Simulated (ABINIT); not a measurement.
NaHO (P2_1/m), treated twice.

It takes space group P2_1/m (No. 11, monoclinic). Conventional cell: a = 3.378 Å, b = 3.372 Å, c = 5.607 Å, α = 90.00°, β = 106.10°, γ = 90.00°. Nearest to Na lie 5 O at 2.27 to 2.42 Å. H has 1 O at 0.97 Å nearest. Nearest to O lie 1 H at 0.97 Å and 5 Na at 2.27 to 2.42 Å. Farther neighbours and most contacts between anions are not listed.

```xyz
6
Lattice="3.3779 0.0000 0.0000 0.0000 3.3721 0.0000 -1.5552 0.0000 5.3870" Properties=species:S:1:pos:R:3 pbc="T T T"
Na    0.9804    0.8430    4.4085
Na    0.8423    2.5290    0.9784
H     2.5893    0.8430    2.2574
H    -0.7666    2.5290    3.1295
O    -0.6872    2.5290    4.0913
O     2.5099    0.8430    1.2957
```

The cell and positions are those that the Materials Project relaxed with its own functionals (PBE, PBE+U or r2SCAN), kept fixed.

The first (ABINIT, G0W0 on LDA, norm-conserving files, 4×4×2 mesh, 90 bands, screening to 130.6 eV, Godby-Needs plasmon pole) moved the gap on the mesh from 2.93 eV to 5.82 eV.

**Question.** What gap does the second give (ABINIT, evGW0 on LDA, norm-conserving files, 4×4×2 mesh, 90 bands, screening to 130.6 eV, Godby-Needs plasmon pole, carried to self-consistency)?

6.27 eV, that is +0.45 eV from the first. Updating the levels in G widens the gap a little.

The 4×4×2 mesh is coarse for this cell, which bears on the long-range parts of exchange and screening.

Measured cost of this study's runs, whether or not they are used above (ABINIT, LDA, NaHO, 6 atoms, cutoff 38 Ha), all on 8 MPI ranks of Arm Neoverse N1, shared host:

| run | k-mesh | bands | screening cutoff | frequencies | runs | wall time |
| --- | --- | --- | --- | --- | --- | --- |
| SCF | 6×6×4 | – | – | – | 1 | 56 s |
| states at fixed density | 4×4×2 | 98 | – | – | 1 | 66 s |
| screening | 4×4×2 | 90 | 4.8 Ha | plasmon pole | 1 | 1.9 min |
| G0W0 self-energy | 4×4×2 | 90 | 4.8 Ha | plasmon pole | 1 | 8.4 s |
| evGW0 self-energy, one cycle | 4×4×2 | 90 | 4.8 Ha | plasmon pole | 3 | 3.6 to 3.9 min each |

Each time is that of one step. Some steps read the files of earlier runs, which need not all be listed here.

[Paths, hosts, dates, memory and timing lines, banners, echoed tables and standing remarks are left out of the program output.]

[Logs are printed without paths, hosts, clocks, repeated set-up lines and the standing remarks that a program may print on its own settings, such as how far it seeks lower states.]

[Runs of the session that timed out or met a known fault of the program may be left out.]

[Hosts, paths, dates, database ids (printed as entryN), source tags and the programs' standing remarks are cut or masked in the printed files.]

[G0W0 gaps are taken among the corrected bands and points alone; a level outside them can change the order at an edge.]

[Where the unnamed code stands beside ABINIT at settings called matched, ABINIT's density can come from a denser mesh and the files from another edition; pairs whose starting gaps differed by over 0.03 eV were left out, so agreement reads better than it is.]
